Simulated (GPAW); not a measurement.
# CaSe: optical spectrum from first principles, part 2 of 2

Wanted: where CaSe starts to absorb, how strongly, and its refractive index. The cell comes from an older database entry, whose edges can differ from later determinations, mostly by under a per cent.

GPAW 26.7.0; DFT, PBE, plane-wave PAW (GPAW data sets), scalar-relativistic, RPA, optical limit.

So far. Step 2 (Ground state): There is a gap, 2.55 eV on this mesh (points off the mesh can give less), so no carriers' term is needed.

The database entry behind the starting cell differs from later determinations by our own check (0.1 to 0.3 % short, probably kX units), so it need not match the best structure at ambient conditions.

## 4. Dielectric function, RPA

Local fields let the induced charge screen the field inside the cell, which as a rule lowers ε, most along directions where the density is uneven.

This step: DFT, PBE, plane-wave PAW (GPAW data sets), scalar-relativistic, RPA, optical limit (GPAW 26.7.0).

df.py

```python
from gpaw.response.df import DielectricFunction

df = DielectricFunction('full.gpw', frequencies={'type': 'nonlinear', 'domega0': 0.03, 'omega2': 8},
                        ecut=50,
                        eta=0.15,
                        nbands=47,
                        txt='df.txt')
for direction in ['x']:
    df.get_dielectric_function(xc='RPA', direction=direction, filename=f'df_{direction}.csv')
```

Started as:

```
> OMP_NUM_THREADS=1 python df.py
```

Output:

```text
Using integrator: PointIntegrator
NonLinearFrequencyDescriptor(from 0.000 to 81.948 eV, 522 points)
Nonperiodic BCs:  [False False False]
Using integrator: PointIntegrator
NonLinearFrequencyDescriptor(from 0.000 to 81.948 eV, 522 points)
Nonperiodic BCs:  [False False False]

Calculating chi0 body with:
    Ground state adapter containing:
    Number of spins: 1
    Number of kpoints: 1000
    Number of irreducible kpoints: 47
    Number of completely occupied states: 8
    Number of partially occupied states: 8

    Linear response parametrization:
    q_c: [0.0, 0.0, 0.0]
    Number of frequency points: 522
    Planewave cutoff: 50.0
    Number of bands: 47
    Number of planewaves: 51
    Broadening (eta): 0.15

Integrating chi0 body.

Symmetries of q_c:
    Direct symmetries (Uq -> q): 48
    Indirect symmetries (TUq -> q): 0
In total 48 allowed symmetries.

47 groups of equivalent kpoints. 95.3% reduction.

Integral kind: spectral function

Calculating chi0 optical extensions with:
    Ground state adapter containing:
    Number of spins: 1
    Number of kpoints: 1000
    Number of irreducible kpoints: 47
    Number of completely occupied states: 8
    Number of partially occupied states: 8

    Linear response parametrization:
    Number of frequency points: 522
    Planewave cutoff: 50.0
    Number of bands: 47
    Number of planewaves: 51
    Broadening (eta): 0.15
Integrating chi0 head and wings.

Symmetries of q_c:
    Direct symmetries (Uq -> q): 48
    Indirect symmetries (TUq -> q): 0
In total 48 allowed symmetries.

47 groups of equivalent kpoints. 95.3% reduction.

Integral kind: spectral function wings
```

The job ended after 13 s (1 thread of Arm Neoverse V1, shared host; peak memory 0.26 GiB).

Numbers from this step:

```
electronic dielectric constant ε∞, mean over x, y and z (by symmetry where fewer were run) : 5.159
main peak of Im epsilon, first axis                                                        : 5.520 eV
```

Some rows of df_x.csv (energy; Re and Im without local fields; Re and Im with them):

```text
0.000000, 6.062072, 0.000000, 5.159363, 0.000000
0.429336, 6.097168, 0.024891, 5.186604, 0.019313
0.878195, 6.213717, 0.054358, 5.276971, 0.042107
1.347938, 6.441949, 0.094695, 5.453513, 0.073119
1.840057, 6.847747, 0.161305, 5.766077, 0.123874
2.356191, 7.604488, 0.311661, 6.344729, 0.237061
2.898142, 9.313654, 1.207717, 7.636969, 0.902273
3.467895, 9.618174, 4.316841, 7.903749, 3.146422
4.067647, 7.254349, 6.520502, 6.323343, 5.094129
4.699832, 4.975929, 7.688631, 4.424676, 5.975655
5.367152, 4.198207, 7.835523, 3.810837, 5.949426
6.072622, 1.932303, 7.418234, 2.191299, 5.575631
6.819608, 0.142434, 6.569411, 1.125987, 5.367004
7.611886, -2.341197, 4.849227, -1.271816, 4.782706
8.453705, -1.710378, 3.054786, -1.090466, 3.244515
9.349861, -0.436573, 1.626762, -0.484985, 1.453295
10.305790, 0.081973, 1.925130, 0.075896, 1.523396
11.327680, -0.491489, 2.388585, 0.347043, 1.895948
12.422601, -0.667162, 0.972117, -0.500072, 1.213882
13.598673, -0.152710, 0.710597, -0.084724, 0.686898
```

Values under the direct gap are tails of Lorentzian lines. The Im ε, E ∥ x by photon energy; read off at these points:

| photon energy (eV) | Im ε, E ∥ x |
| --- | --- |
| 0.00 | 0 |
| 0.50 | 0.0227 |
| 1.00 | 0.0492 |
| 1.50 | 0.0860 |
| 2.00 | 0.149 |
| 2.50 | 0.301 |
| 3.00 | 1.29 |
| 3.50 | 3.22 |
| 4.00 | 5.16 |
| 4.50 | 6.09 |
| 4.61 | 6.30 |
| 5.00 | 5.65 |
| 5.50 | 6.38 |
| 6.00 | 5.70 |
| 6.28 | 6.23 |
| 6.50 | 5.58 |
| 7.00 | 5.80 |
| 7.50 | 5.38 |
| 8.00 | 3.55 |
| 8.50 | 3.18 |
| 9.00 | 2.06 |
| 9.50 | 1.43 |
| 10.00 | 1.71 |
| 10.50 | 1.69 |
| 11.00 | 1.64 |
| 11.50 | 2.24 |
| 12.00 | 1.50 |
| 12.50 | 1.12 |
| 13.00 | 0.880 |
| 13.50 | 0.723 |

Re ε, E ∥ x against photon energy:

photon energy (eV), Re ε, E ∥ x and a bar from the least value:
```
      0.0       5.16 #####################
      0.5       5.20 #####################
      1.0       5.31 ######################
      1.5       5.53 ######################
      2.0       5.91 ########################
      2.5       6.59 ##########################
      3.0       7.82 ##############################
      3.5       7.91 ##############################
      4.0       6.54 ##########################
      4.5       5.77 #######################
      5.0       4.55 ###################
      5.5       3.41 ################
      6.0       2.11 ###########
      6.5       1.38 #########
      7.0       0.83 #######
      7.5      -1.02 #
      8.0      -0.98 ##
      8.5      -1.11 #
      9.0      -1.47 
      9.5      -0.29 ####
     10.0      -0.06 #####
     10.5       0.14 #####
     11.0       0.24 #####
     11.5       0.17 #####
     12.0      -0.42 ###
     12.5      -0.47 ###
     13.0      -0.24 ####
     13.5      -0.13 ####
```

Reflectivity at normal incidence, E ∥ x against photon energy; read off at these points:

photon energy (eV), reflectivity at normal incidence, E ∥ x (%) and a bar from the least value:
```
    0.000       15.1 
    0.250       15.1 
    0.500       15.2 
    0.750       15.4 
    1.000       15.6 #
    1.250       15.9 #
    1.500       16.3 #
    1.750       16.8 ##
    2.000       17.4 ###
    2.250       18.2 ####
    2.500       19.3 #####
    2.750       20.9 #######
    3.000       22.8 #########
    3.250       24.5 ###########
    3.500       24.9 ###########
    3.750       26.6 #############
    4.000       26.2 #############
    4.250       25.8 ############
    4.500       27.7 ##############
    4.562       27.9 ##############
    4.750       26.1 ############
    5.000       25.9 ############
    5.250       27.0 #############
    5.500       28.2 ###############
    5.750       28.5 ###############
    6.000       27.2 ##############
    6.250       28.7 ###############
    6.500       28.3 ###############
    6.750       28.8 ###############
    7.000       30.5 #################
    7.250       32.9 ####################
    7.500       36.9 #########################
    7.670       37.4 #########################
    7.750       37.0 #########################
    8.000       33.6 #####################
    8.250       31.9 ###################
    8.500       34.6 ######################
    8.750       35.9 ########################
    9.000       41.7 ##############################
    9.250       32.5 ####################
    9.500       23.3 #########
    9.750       17.7 ###
   10.000       19.8 #####
   10.250       18.3 ####
   10.500       16.9 ##
   10.750       16.3 #
   11.000       15.4 
   11.250       15.3 
   11.500       19.3 #####
   11.750       28.9 ################
   11.788       29.4 ################
   12.000       25.9 ############
   12.250       27.2 ##############
   12.500       28.9 ################
   12.750       25.9 ############
   13.000       24.4 ###########
   13.250       21.9 ########
   13.500       22.4 ########
   13.750       19.0 ####
```

Refractive index n and extinction k against photon energy:

| photon energy (eV) | n | k |
| --- | --- | --- |
| 0.0 | 2.27 | 0 |
| 0.5 | 2.28 | 0.00497 |
| 1.0 | 2.31 | 0.0107 |
| 1.5 | 2.35 | 0.0183 |
| 2.0 | 2.43 | 0.0306 |
| 2.5 | 2.57 | 0.0585 |
| 3.0 | 2.81 | 0.231 |
| 3.5 | 2.87 | 0.561 |
| 4.0 | 2.73 | 0.946 |
| 4.5 | 2.66 | 1.14 |
| 5.0 | 2.43 | 1.16 |
| 5.5 | 2.31 | 1.38 |
| 6.0 | 2.02 | 1.41 |
| 6.5 | 1.89 | 1.48 |
| 7.0 | 1.83 | 1.59 |
| 7.5 | 1.49 | 1.80 |
| 8.0 | 1.16 | 1.53 |
| 8.5 | 1.06 | 1.50 |
| 9.0 | 0.727 | 1.41 |
| 9.5 | 0.765 | 0.934 |
| 10.0 | 0.909 | 0.943 |
| 10.5 | 0.960 | 0.881 |
| 11.0 | 0.974 | 0.840 |
| 11.5 | 1.10 | 1.02 |
| 12.0 | 0.754 | 0.996 |
| 12.5 | 0.610 | 0.918 |
| 13.0 | 0.581 | 0.758 |
| 13.5 | 0.550 | 0.657 |

Values under the direct gap are tails of Lorentzian lines. The Im ε, E ∥ x by photon energy; read off at these points:

| photon energy (eV) | without local fields | with local fields |
| --- | --- | --- |
| 0.000 | 0 | 0 |
| 0.250 | 0.0143 | 0.0111 |
| 0.500 | 0.0292 | 0.0227 |
| 0.750 | 0.0453 | 0.0351 |
| 1.000 | 0.0636 | 0.0492 |
| 1.250 | 0.0850 | 0.0657 |
| 1.500 | 0.112 | 0.0860 |
| 1.750 | 0.146 | 0.112 |
| 2.000 | 0.194 | 0.149 |
| 2.250 | 0.267 | 0.204 |
| 2.500 | 0.397 | 0.301 |
| 2.750 | 0.710 | 0.533 |
| 3.000 | 1.74 | 1.29 |
| 3.250 | 3.14 | 2.31 |
| 3.500 | 4.43 | 3.22 |
| 3.750 | 6.07 | 4.48 |
| 4.000 | 6.65 | 5.16 |
| 4.250 | 6.56 | 5.14 |
| 4.500 | 7.86 | 6.09 |
| 4.562 | 8.10 | 6.30 |
| 4.750 | 7.42 | 5.74 |
| 5.000 | 7.32 | 5.65 |
| 5.250 | 7.71 | 6.02 |
| 5.466 | 8.38 | 6.34 |
| 5.500 | 8.37 | 6.38 |
| 5.750 | 8.00 | 6.25 |
| 6.000 | 7.45 | 5.70 |
| 6.250 | 8.08 | 6.14 |
| 6.500 | 7.04 | 5.58 |
| 6.750 | 6.64 | 5.47 |
| 7.000 | 6.86 | 5.80 |
| 7.250 | 6.52 | 5.78 |
| 7.500 | 5.50 | 5.38 |
| 7.750 | 4.20 | 4.15 |
| 8.000 | 3.60 | 3.55 |
| 8.250 | 3.49 | 3.48 |
| 8.500 | 2.99 | 3.18 |
| 8.750 | 2.54 | 2.77 |
| 9.000 | 1.74 | 2.06 |
| 9.250 | 1.48 | 1.40 |
| 9.500 | 1.69 | 1.43 |
| 9.750 | 2.02 | 1.66 |
| 10.000 | 1.90 | 1.71 |
| 10.250 | 1.86 | 1.55 |
| 10.500 | 2.17 | 1.69 |
| 10.750 | 2.14 | 1.64 |
| 11.000 | 2.14 | 1.64 |
| 11.250 | 2.34 | 1.80 |
| 11.403 | 2.41 | 2.03 |
| 11.500 | 2.30 | 2.24 |
| 11.750 | 1.49 | 1.91 |
| 12.000 | 1.24 | 1.50 |
| 12.250 | 1.11 | 1.38 |
| 12.500 | 0.915 | 1.12 |
| 12.750 | 0.814 | 0.962 |
| 13.000 | 0.795 | 0.880 |
| 13.250 | 0.828 | 0.857 |
| 13.500 | 0.726 | 0.723 |
| 13.750 | 0.676 | 0.627 |

Optical constants at common wavelengths, from n + ik = √ε:

| wavelength (nm) | n | k | R (%) | 1/α |
| --- | --- | --- | --- | --- |
| 1550 | 2.29 | 0.008 | 15.4 | 15 µm |
| 1064 | 2.32 | 0.013 | 15.8 | 6.6 µm |
| 633 | 2.42 | 0.029 | 17.3 | 1.7 µm |
| 450 | 2.69 | 0.101 | 21.0 | 355 nm |
| 405 | 2.82 | 0.264 | 23.1 | 122 nm |
| 365 | 2.87 | 0.517 | 24.7 | 56 nm |
| 193 | 1.90 | 1.517 | 29.0 | 10 nm |

Below the direct gap, k and the depth come from the tails of the Lorentzian lines, not from transitions.

Rows near the edge hang on the gap, which this functional as a rule makes too small, and phonon-assisted absorption is left out.

## 5. Results

```yaml
electronic_dielectric_constant_eps_infinity_mean_over_x_y_and_z_by_symmetry_where_fewer_were_run_rpa: 5.16
main_peak_of_im_epsilon_first_axis: 5.52 eV
```

**Reading.** At this level (PBE, RPA) CaSe has ε∞ = 5.16 and n = 2.29 at 1550 nm, and Im ε peaks at 5.5 eV. On the mesh the gap is 2.04 eV and the least direct gap 2.98 eV, so on this mesh the band edges lie at different points. Local fields change the static value along x from 6.06 to 5.16 (-15 %). Distinct maxima of Im ε, read by a parabola through the highest points, lie at 4.59 eV (6.3), 5.17 eV (6.2), 5.52 eV (6.4) and 6.29 eV (6.2). Excitons and phonon-assisted transitions are missing; PBE gaps are as a rule too small, which pulls the onset down and ε∞ up. The sum runs over mesh points, so small or evenly spaced maxima can still be ripples of the mesh.

[Machine, clock and banner lines and Python warnings are left out of the logs.]

[Logs are printed without paths, hosts, clocks, repeated set-up lines and the standing remarks that a program may print on its own settings, such as how far it seeks lower states.]

[Hosts, paths, dates, database ids (printed as entryN), source tags and the programs' standing remarks are cut or masked in the printed files.]
